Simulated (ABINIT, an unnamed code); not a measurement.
# NaHO (P4/nmm): one start, several treatments of the self-energy, part 2 of 2

Aim: compare treatments of exchange, screening and correlation for the gap of NaHO (P4/nmm).

ABINIT 10.8.3; LDA and many-body steps on it, plane waves. Known limits of the many-body steps: not at the basis limit; coarse k mesh.

So far. Step 5 (G0W0, Hybertsen-Louie plasmon pole): Against G0W0 in ABINIT (2×2×4 mesh, 57 bands, screening to 114.3 eV, Godby-Needs plasmon pole), the gap moves by +0.645 eV. Step 6 (G0W0, Engel-Farid plasmon pole): Against G0W0 in ABINIT (2×2×4 mesh, 57 bands, screening to 114.3 eV, Godby-Needs plasmon pole), the gap moves by −0.012 eV.

## (7) One-shot Hartree-Fock

This step: one-shot Hartree-Fock on LDA, plane waves, norm-conserving pseudopotentials.

run.abi

```
acell 3*1.0 Angstrom
rprim 
  4.410346716200 0.000000000000 0.000000000000
  0.000000000000 4.410346716200 0.000000000000
  0.000000000000 0.000000000000 3.215392708200
ntypat 3
znucl 11 1 8
natom 6
typat 1 1 2 2 3 3
xred 
  0.000000000000 0.000000000000 0.000000000000
  0.500000000000 0.500000000000 0.000000000000
  0.000000000000 0.500000000000 0.535675870000
  0.500000000000 0.000000000000 0.464324130000
  0.000000000000 0.500000000000 0.235235840000
  0.500000000000 0.000000000000 0.764764160000
pp_dirpath "pseudos"
pseudos "Na.upf, H.upf, O.upf"
ecut 38
ngkpt 2 2 4
nshiftk 1
shiftk 0 0 0
kptopt 1
chksymbreak 0
istwfk *1
occopt 1
irdwfk 1
optdriver 4
nband 20
gwcalctyp 5
ecutsigx 38
symsigma 1
nkptgw 2
kptgw 
  0.5000000000 0.5000000000 0.0000000000
  0.0000000000 0.0000000000 0.0000000000
bdgw 
  15 18
  15 18
ixc_sigma 40
fftgw 31
indata_prefix "in"
outdata_prefix "out"
tmpdata_prefix "tmp"
```

On the command line:

```bash
$ OMP_NUM_THREADS=1 mpirun -n 4 abinit run.abi > log
```

Numbers of over 12 decimals in the logs are rounded to 6 here.

Log:

```text
.Version 10.8.3 of ABINIT. v10.8.2 released Aug 2026.

 Symmetries : space group P4/n m m (#129); Bravais tP (primitive tetrag.)
[... echo of the input left out ...]
== DATASET  1 ==================================================================
-   mpi_nproc: 4, omp_nthreads: 1 (-1 if OMP is not activated)

--- !DatasetInfo
iteration_state: {dtset: 1, }
dimensions: {natom: 6, nkpt: 9, mband: 20, nsppol: 1, nspinor: 1, nspden: 1, mpw: 4789, }
cutoff_energies: {ecut:  38.0, pawecutdg:  -1.0, }
[...]
Band     E0 <VxcDFT>   SigX SigC(E0)      Z dSigC/dE  Sig(E)    E-E0       E
[...]
17   2.587 -10.080  -5.449   0.000   1.000   0.000  -5.449   4.631   7.218
       18   6.670 -10.454  -4.999   0.000   1.000   0.000  -4.999   5.455  12.125

== END DATASET(S) ==============================================================
================================================================================

 -outvars: echo values of variables after computation  --------
           etotal      0.0000000000E+00
            nband          20
             nkpt           9
          spgroup         129
 [... the other variables as echoed above ...]

 Calculation completed.
```

Hardware: 4 MPI ranks of Arm Neoverse V2, shared host.

This step gave:

```yaml
quasiparticle_gap_on_the_points_computed: 13.71 eV
starting_gap_on_the_mesh: 3.194 eV
k_of_the_valence_top: 0.5, 0.5, 0
k_of_the_conduction_bottom: 0, 0, 0
least_direct_quasiparticle_gap_on_the_computed_points: 13.79 eV
```

Against G0W0 in ABINIT (2×2×4 mesh, 57 bands, screening to 114.3 eV, Godby-Needs plasmon pole), the gap moves by +7.542 eV.

## (8) Screening, 2×2×4 mesh, 57 bands, screening to 114.3 eV

This step: RPA screening on LDA, plane waves, norm-conserving pseudopotentials.

run.abi: that of step 7 with these lines changed.

```diff
@@ -27,16 +27,14 @@
 irdwfk 1
-optdriver 4
-nband 20
-gwcalctyp 5
-ecutsigx 38
-symsigma 1
-nkptgw 2
-kptgw 
-  0.5000000000 0.5000000000 0.0000000000
-  0.0000000000 0.0000000000 0.0000000000
-bdgw 
-  15 18
-  15 18
-ixc_sigma 40
-fftgw 31
+optdriver 3
+nband 57
+ecuteps 4.2
+inclvkb 2
+awtr 1
+symchi 1
+gwcalctyp 2
+nfreqre 16
+freqremax 40 eV
+nfreqim 8
+spmeth 1
+nomegasf 120
 indata_prefix "in"
```

Log:

```text
.Version 10.8.3 of ABINIT. v10.8.2 released Aug 2026.

 Symmetries : space group P4/n m m (#129); Bravais tP (primitive tetrag.)
[... echo of the input left out ...]
== DATASET  1 ==================================================================
-   mpi_nproc: 4, omp_nthreads: 1 (-1 if OMP is not activated)

--- !DatasetInfo
iteration_state: {dtset: 1, }
dimensions: {natom: 6, nkpt: 9, mband: 57, nsppol: 1, nspinor: 1, nspden: 1, mpw: 4789, }
cutoff_energies: {ecut:  38.0, pawecutdg:  -1.0, }
electrons: {nelect:   3.20000000E+01, charge:   0.00000000E+00, occopt:   1.00000000E+00, tsmear:   1.00000000E-02, }

 SCREENING: Calculation of the susceptibility and dielectric matrices

 Based on a program developped by R.W. Godby, V. Olevano, G. Onida, and L. Reining.
 Incorporated in ABINIT by V. Olevano, G.-M. Rignanese, and M. Torrent.
.Using double precision arithmetic ; gwpc =  8

[... cell and pseudopotentials left out ...]
--------------------------------------------------------------------------------

 ==== K-mesh for the wavefunctions ====
 Number of points in the irreducible wedge :     9
[... list of points left out ...]
 Together with 16 symmetry operations and time-reversal symmetry
 yields    16 points in the full Brillouin Zone.

 ==== Q-mesh for the screening function ====
 Number of points in the irreducible wedge :     9
[... list of points left out ...]
 Together with 16 symmetry operations and time-reversal symmetry
 yields    16 points in the full Brillouin Zone.

 setmesh: FFT mesh size selected  =    32x   32x   24
          total number of points  =        24576

 vcoul_init : cutoff-mode = AUXILIARY_FUNCTION
 q-points for optical limit:   1
     1)      0.000010    0.000020    0.000030

- screening: taking advantage of time-reversal symmetry
- Maximum band index for partially occupied states nbvw = 16
- Remaining bands to be divided among processors   nbcw = 41
- Number of bands treated by each node ~10

 Number of electrons calculated from density =   32.0000; Expected =   32.0000
 average of density, n =  0.075818
 r_s =    1.4657
 omega_plasma =   26.5609 [eV]

 calculating chi0 at frequencies [eV] :
  1    0.000000E+00    0.000000E+00
  2    2.666667E+00    0.000000E+00
  3    5.333333E+00    0.000000E+00
[...]
23    0.000000E+00    6.764595E+01
 24    0.000000E+00    9.524624E+01

--------------------------------------------------------------------------------
  q-point number  1        q = ( 0.000000, 0.000000, 0.000000) [r.l.u.]
--------------------------------------------------------------------------------
[... chi0 elements left out ...]
  [... further frequencies ...]

 No. of calculated frequencies >  15, stop printing
 For q-point:  0.000010 0.000020 0.000030
  dielectric constant =   2.3517
  dielectric constant without local fields =   2.5689

  Average fulfillment of the sum rule on Im[epsilon] for q-point    1 :     30.87  [%]
[... wings left out ...]
  q-point number  2        q = ( 0.500000, 0.000000, 0.000000) [r.l.u.]
--------------------------------------------------------------------------------
[... chi0 elements left out ...]
  [... further frequencies ...]

 No. of calculated frequencies >  15, stop printing
  Average fulfillment of the sum rule on Im[epsilon] for q-point    2 :     38.84  [%]

 [... 7 further q-points ...]
```

This step gave:

* ε∞ with local fields, on this mesh, along the program's q direction: 2.352
* the same without local fields: 2.569
* plasma frequency: 26.56 eV
* plane waves in the screening matrix: 161

## (9) G0W0, contour deformation

This step: G0W0 on LDA, plane waves, norm-conserving pseudopotentials.

run.abi: that of step 8 with these lines changed.

```diff
@@ -27,14 +27,16 @@
 irdwfk 1
-optdriver 3
+optdriver 4
 nband 57
+gwcalctyp 2
+ecutsigx 38
+symsigma 1
+nkptgw 2
+kptgw 
+  0.5000000000 0.5000000000 0.0000000000
+  0.0000000000 0.0000000000 0.0000000000
+bdgw 
+  15 18
+  15 18
 ecuteps 4.2
-inclvkb 2
-awtr 1
-symchi 1
-gwcalctyp 2
-nfreqre 16
-freqremax 40 eV
-nfreqim 8
-spmeth 1
-nomegasf 120
+irdscr 1
 indata_prefix "in"
```

Log:

```text
.Version 10.8.3 of ABINIT. v10.8.2 released Aug 2026.

 Symmetries : space group P4/n m m (#129); Bravais tP (primitive tetrag.)
[... echo of the input left out ...]
== DATASET  1 ==================================================================
-   mpi_nproc: 4, omp_nthreads: 1 (-1 if OMP is not activated)

--- !DatasetInfo
iteration_state: {dtset: 1, }
dimensions: {natom: 6, nkpt: 9, mband: 57, nsppol: 1, nspinor: 1, nspden: 1, mpw: 4789, }
cutoff_energies: {ecut:  38.0, pawecutdg:  -1.0, }
[...]
Band     E0 <VxcDFT>   SigX SigC(E0)      Z dSigC/dE  Sig(E)    E-E0       E
[...]
18   6.670 -10.454  -4.999  -2.908   0.830  -0.205  -8.341   2.114   8.783
       18   0.000   0.000   0.000   0.002   0.000   0.000   0.001   0.001   0.001

== END DATASET(S) ==============================================================
================================================================================

 -outvars: echo values of variables after computation  --------
           etotal      0.0000000000E+00
            nband          57
             nkpt           9
          spgroup         129
 [... the other variables as echoed above ...]

 Calculation completed.
```

This step gave:

| Property | Result |
| --- | --- |
| G0W0 gap on the points computed | 6.104 eV |
| starting gap on the mesh | 3.194 eV |
| k of the valence top | 0.5, 0.5, 0 |
| k of the conduction bottom | 0, 0, 0 |
| least direct G0W0 gap on the computed points | 6.174 eV |

Against G0W0 in ABINIT (2×2×4 mesh, 57 bands, screening to 114.3 eV, Godby-Needs plasmon pole), the gap moves by −0.067 eV.

## (10) The runs together

```tsv
run	mesh	bands	screening cutoff (eV)	DFT gap (eV)	gap on the mesh (eV)	direct (eV)	ε∞ used
G0W0, Godby-Needs plasmon pole	2×2×4	57	114.3	3.194	6.171	6.243	2.34
G0W0, Hybertsen-Louie plasmon pole	2×2×4	57	114.3	3.194	6.816	6.890	2.34
G0W0, Engel-Farid plasmon pole	2×2×4	57	114.3	3.194	6.159	6.232	2.34
one-shot Hartree-Fock	2×2×4	-	-	3.194	13.713	13.790	-
G0W0, contour deformation	2×2×4	57	114.3	3.194	6.104	6.174	2.35
```

## (11) Outcome

| Quantity | Value |
| --- | --- |
| G0W0, Godby-Needs plasmon pole | 6.171 eV |
| G0W0, Hybertsen-Louie plasmon pole | 6.816 eV |
| G0W0, Engel-Farid plasmon pole | 6.159 eV |
| one-shot Hartree-Fock | 13.713 eV |
| G0W0, contour deformation | 6.104 eV |
| known limits | not at the basis limit; coarse k mesh |

What this shows: G0W0, Hybertsen-Louie plasmon pole: +0.645 eV against G0W0, Godby-Needs plasmon pole. G0W0, Engel-Farid plasmon pole: −0.012 eV against G0W0, Godby-Needs plasmon pole. One-shot Hartree-Fock: +7.542 eV against G0W0, Godby-Needs plasmon pole. G0W0, contour deformation: −0.067 eV against G0W0, Godby-Needs plasmon pole. Bare exchange alone opens the gap to 13.71 eV; against G0W0, correlation takes back 7.54 eV. Bands and cutoff are finite, so the gap is not at the basis limit. The miss can reach some tenths of an eV and take either sign; the mesh is an error of its own. In the G0W0 runs levels were corrected at 2 k points alone, so a gap called «on the mesh» is the least over those, and an edge elsewhere would be missed. The 2×2×4 mesh is coarse for this cell, which bears on the long-range parts of exchange and screening.

[Paths, hosts, dates, memory and timing lines, banners, echoed tables and standing remarks are left out of the program output.]

[Logs are printed without paths, hosts, clocks, repeated set-up lines and the standing remarks that a program may print on its own settings, such as how far it seeks lower states.]

[Runs of the session that timed out or met a known fault of the program may be left out.]

[Hosts, paths, dates, database ids (printed as entryN), source tags and the programs' standing remarks are cut or masked in the printed files.]

[G0W0 gaps are taken among the corrected bands and points alone; a level outside them can change the order at an edge.]

[Where the unnamed code stands beside ABINIT at settings called matched, ABINIT's density can come from a denser mesh and the files from another edition; pairs whose starting gaps differed by over 0.03 eV were left out, so agreement reads better than it is.]
